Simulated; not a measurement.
# C_N in GaN (P6_3mc), charge −1, part 2 of 2

Wanted: the geometry of C_N at charge −1 in GaN (P6_3mc), and the states that it brings. We take a cell of 72 host atoms with 1 N taken out and 1 C put in.

Plane-wave PAW DFT, PBEsol and HSE06; relaxation and single points of a defect supercell at fixed charge in a uniform background.

So far: Starting point; Geometry, PBEsol.

**3. Single point, HSE06**

Level of this step: plane-wave PAW DFT, HSE06; single point of a supercell at fixed charge in a uniform background; PAW set soft_1.

Exact exchange opens the gap and lessens the self-interaction that spreads bound carriers; this run is a single point, since a relaxation would cost many times more.

Input file qm1.xf2/input.yaml:

```yaml
crystal:
  checkpoint: "../qm1.relax.run"
  host: checkpoint
total_charge: -1
basis:
  ecutwfc: 420
  xc_grid: 2
hamiltonian:
  xc: hse06
  pseudopotentials: { kind: paw, paw: { folder: soft_1 } }
kpoints:
  mp_grid: { grid: [1, 1, 1], shift: [0.25, 0.25, 0.25] }
scf:
  occupations: { method: fixed }
  max_iter: 80
  exx: { ecutfock_ratio: 2 }
output:
  forces: true
  charged_corrections:
    epsilon: [5.83, 5.83, 6.02]
    static_epsilon: [10.1, 10.1, 11.18]
    defect_position: [0.555556, 0.444444, 0.43791]
  eigenvalues: true
checkpoint:
  write: "../qm1.xf2.run"
  compress: false
  write_wavefunctions: false
  write_every: 100000
```

Command:

```console
> dft run input.yaml --threads 32 --pin off --max-ram 84787MiB --backend cuda --events-out ev --progress --plain --runs-dir out --max-vram 78GiB
```

Numbers of over 12 decimals in the logs are rounded to 6 here.

Output:

```text
[...]
Warning: kpoints.mp_grid.shift: disabling space-group detection — at a shift other than 0 and half a step a hybrid functional's run that is held to the crystal's symmetry can end above its lowest state, and by default nothing tells of it, so the full k-mesh [...]
settings of this run that can trade accuracy for cost: scf.exx.ecutfock_ratio: 1 (norm-conserving) | under the files' recommended ratio and basis.ecutrho_ratio (paw). Do not mix this run's numbers with those of runs without the same settings; [...]
crystal.checkpoint: the structure is that of <dir>, a `relax` run, at its step 6: its result, under pbesol at a charge of -1 e; 72 atoms read, 0 with a starting moment; this deck's functional is hse06; no density is read with it (checkpoint.read); [...]
exact exchange: scf.exx.singularity resolves to wigner_seitz, which cuts the screened interaction at the faces of the exchange supercell's Wigner-Seitz cell, so that each pair interacts once, at the shortest of its separations (the periodic images that this [...]
[...]
davidson cushion auto → on  (no smearing: the cushion is to keep the highest requested band from converging to the state above it; pin scf.eigensolver.cushion to override)
[...]
Crystal: 72 atoms, lattice volume = 818.891 Å³
Basis set: ecut = 420 eV, 15995 PW (Γ), exchange–correlation on 128×128×144 points (8 copies of the dense FFT grid, shifted against one another)
Bands: 396, of which v1, the nominal top of the filled ones, is band 324 counted from 1 (323 counted from 0)
Symmetry: 1 space group operations
k-points: 1
[...]
SCF iter   1: F=—  HF=-149924.474014 eV  |Δ(HF+E_count)|=         —  Δρ=1.10e-1  dr2=9.72e1  Hψ=1194
[...]
SCF iter   2: F=—  HF=-149905.599107 eV  |Δ(HF+E_count)|=    1.89e1  Δρ=6.26e-2  dr2=2.49e1  Hψ=1077
[...]
SCF iter   5: F=—  HF=-149900.008645 eV  |Δ(HF+E_count)|=   9.65e-1  Δρ=1.65e-3  dr2=3.17e-2  Hψ=2290
eigensolver tolerance schedule: the retry pair's looser diagonalisation over-reported the residual by 0.14 of it (diagonalisation noise at 0.14 of the residual, at the tolerance the schedule requests for it); [...]
SCF iter   6: F=—  HF=-149900.004365 eV  |Δ(HF+E_count)|=   4.28e-3  Δρ=7.58e-4  dr2=5.20e-3  Hψ=995
SCF iter   7: F=-149900.004364 eV  HF=-149900.004005 eV  |Δ(HF+E_count)|=   3.60e-4  Δρ=4.10e-4  dr2=6.07e-4  Hψ=954
SCF 1 stopped early in 7 iterations: F = -149900.004364 eV  dr2 = 6.07e-4
[...]
Exchange kernel: α = 0.2500, screened, ω = 0.2079 Å⁻¹, Wigner–Seitz truncation, v(0) = 874.3923 eV·Å³, q-mesh 1×1×1, nearest image of the exchange supercell L = 9.55 Å, pair-density grid 48×48×54, without the augmentation charges, whose exchange is taken in [...]
Frozen-core exchange: fock
SCF iter   1: F=—  HF=-149918.334607 eV  |Δ(HF+E_count)|=         —  Δρ=1.88e-2  dr2=1.15e0  Hψ=2276
SCF iter   2: F=—  HF=-149917.839061 eV  |Δ(HF+E_count)|=   4.96e-1  Δρ=4.19e-3  dr2=2.61e-1  Hψ=1731
[...]
SCF iter   7: F=-149918.101432 eV  HF=-149918.101445 eV  |Δ(HF+E_count)|=   1.30e-4  Δρ=4.46e-5  dr2=4.54e-5  Hψ=937
SCF 2 stopped early in 7 iterations: F = -149918.101432 eV  dr2 = 4.54e-5
  Residual-converged pass: ⟨swp⟩=4.0  Hψ=1366  notcnv=0  max |occ|·‖R‖ = 4.7e-6 eV (tolerance 6.7e-6 eV)  dr2=4.39e-5  dr2_onsite=2.59e-6  max |Δocc| = 0.0e0
hybrid outer 1: dexx = +3.193e-1 eV, tail = 1.04e-3 eV
[...]
SCF iter   1: F=—  HF=-149918.093754 eV  |Δ(HF+E_count)|=         —  Δρ=6.78e-5  dr2=4.78e-5  Hψ=1014
[...]
SCF iter   2: F=—  HF=-149918.093783 eV  |Δ(HF+E_count)|=   2.88e-5  Δρ=3.17e-5  dr2=1.12e-5  Hψ=1541
[...]
SCF iter   6: F=-149918.093783 eV  HF=-149918.093783 eV  |Δ(HF+E_count)|=   7.04e-8  Δρ=1.69e-6  dr2=2.17e-8  Hψ=942
SCF 3 converged in 6 iterations: F = -149918.093783 eV  dr2 = 2.17e-8
[...]
hybrid outer 2: dexx = +1.827e-5 eV, tail = 8.93e-7 eV, Δε = 3.42e-3 eV (about 1.19e-4 eV left of the loop's levels), ΔF = 4.17e-3 eV/Å (tail 8.91e-4)
hybrid SCF converged: 2 outer / 13 inner (+7 warm-up), last move |dexx| = 1.83e-5 eV, tail = 8.93e-7 eV
Stability not checked: this state was not tested for a lower state beside it, because the functional holds exact exchange (a hybrid, or Hartree-Fock), whose exchange loop this test does not read (fock_operator; see scf.lower_state_search)
Free energy (F): -149918.093774 eV
[...]
Internal energy: -149918.093774 eV  (E = F + TS)
E sigma→0 (E₀):  -149918.093774 eV
Fermi energy:    9.051402 eV
[...]
--- Forces (eV/Å), atoms counted from 1 ---
  atom   1  Ga     0.00138609     0.00449158    -0.01486022
  atom   2  Ga     0.00586128     0.00078241    -0.01625519
  atom   3  N     -0.02539377    -0.02118033     0.00639787
  [... 3 atoms left out ...]
  [... 66 more lines of this table ...]
  max |Σ_I F_I| component: 1.02e-3 eV/Å
[...]
F Makov-Payne    = n/a  (the rows are of the electrons' constant alone; dft place-levels tells what screens the charge)
[...]
--- Band table (eV) ---
[...]
```

Elapsed: 9.8 s, on 1 × NVIDIA GB200 with 32 threads of Arm Neoverse V2, shared host; peak memory 2.4 GiB; 38 s of CPU time.

Under HSE06 at one point at (¼, ¼, ¼) the largest force component on this structure is 0.05 eV/Å. Filled and empty levels lie 4.62 eV apart, against 3.31 eV under PBEsol at the same k-points.

**4. A series in exchange settings**

qm1.xdefault/input.yaml, as its differences from qm1.xf2/input.yaml of step 3:

```diff
@@ -15,3 +15,3 @@
   max_iter: 80
-  exx: { ecutfock_ratio: 2 }
+  exx: {}
 output:
@@ -24,3 +24,3 @@
 checkpoint:
-  write: "../qm1.xf2.run"
+  write: "../qm1.xdefault.run"
   compress: false
```

Single points on the same structure, on 1 × NVIDIA GB200 with 32 threads of Arm Neoverse V2, shared host:

```
         setting  threads  energy less the last (eV)  largest force (eV/Å)  SCF cycles   time  peak memory (GiB)
        xdefault       32                    -0.9141                 0.047          20  8.6 s                2.5
ecutfock_ratio 1       32                     0.0000                 0.046          21  8.7 s                2.3
```

**5. What came out**

```
charge                                                                 : −1
total moment                                                           : none, the run has no spin polarisation
energy gained in the first finished relaxation of this state as set up : 1.40 eV, from the randomly displaced start
largest displacement from the ideal sites (PBEsol)                     : 0.04 Å
neighbours of C35 (PBEsol)                                             : Ga 1.92, Ga 1.92, Ga 1.92, Ga 1.93, N 3.20, N 3.20, N 3.20, N 3.20, N 3.20, N 3.20, N 3.20, Ga 3.20, N 3.20, N 3.21 Å
move of C35 off its site                                               : 0.01 Å
```

**Reading.** At charge −1 the cell relaxes by 1.40 eV from its start (a figure that depends in part on that start) in its first finished relaxation; after the last one (PBEsol) atoms stand up to 0.04 Å from the ideal sites. The energy fell by 1.400 eV from the randomly displaced start; against the sites as typed, N60 ends farthest off, by 0.04 Å, once the mean shift is taken out. The character of the states at the filling edge was not obtained, because no run with that analysis finished for this charge. Keep in mind: one k-point off the zone centre stands for the whole zone; the structures are those of PBEsol.

[Logs are printed without paths, hosts, clocks, repeated set-up lines and the standing remarks that a program may print on its own settings, such as how far it seeks lower states.]

[Hosts, paths, dates, database ids (printed as entryN), source tags and the programs' standing remarks are cut or masked in the printed files.]

[A defect's name tells the site on which it was built; relaxed atoms can leave that site.]

[For some hosts the program warned that the k-mesh of the response run may be too coarse for force constants and the static dielectric constant; such warnings are not shown here.]
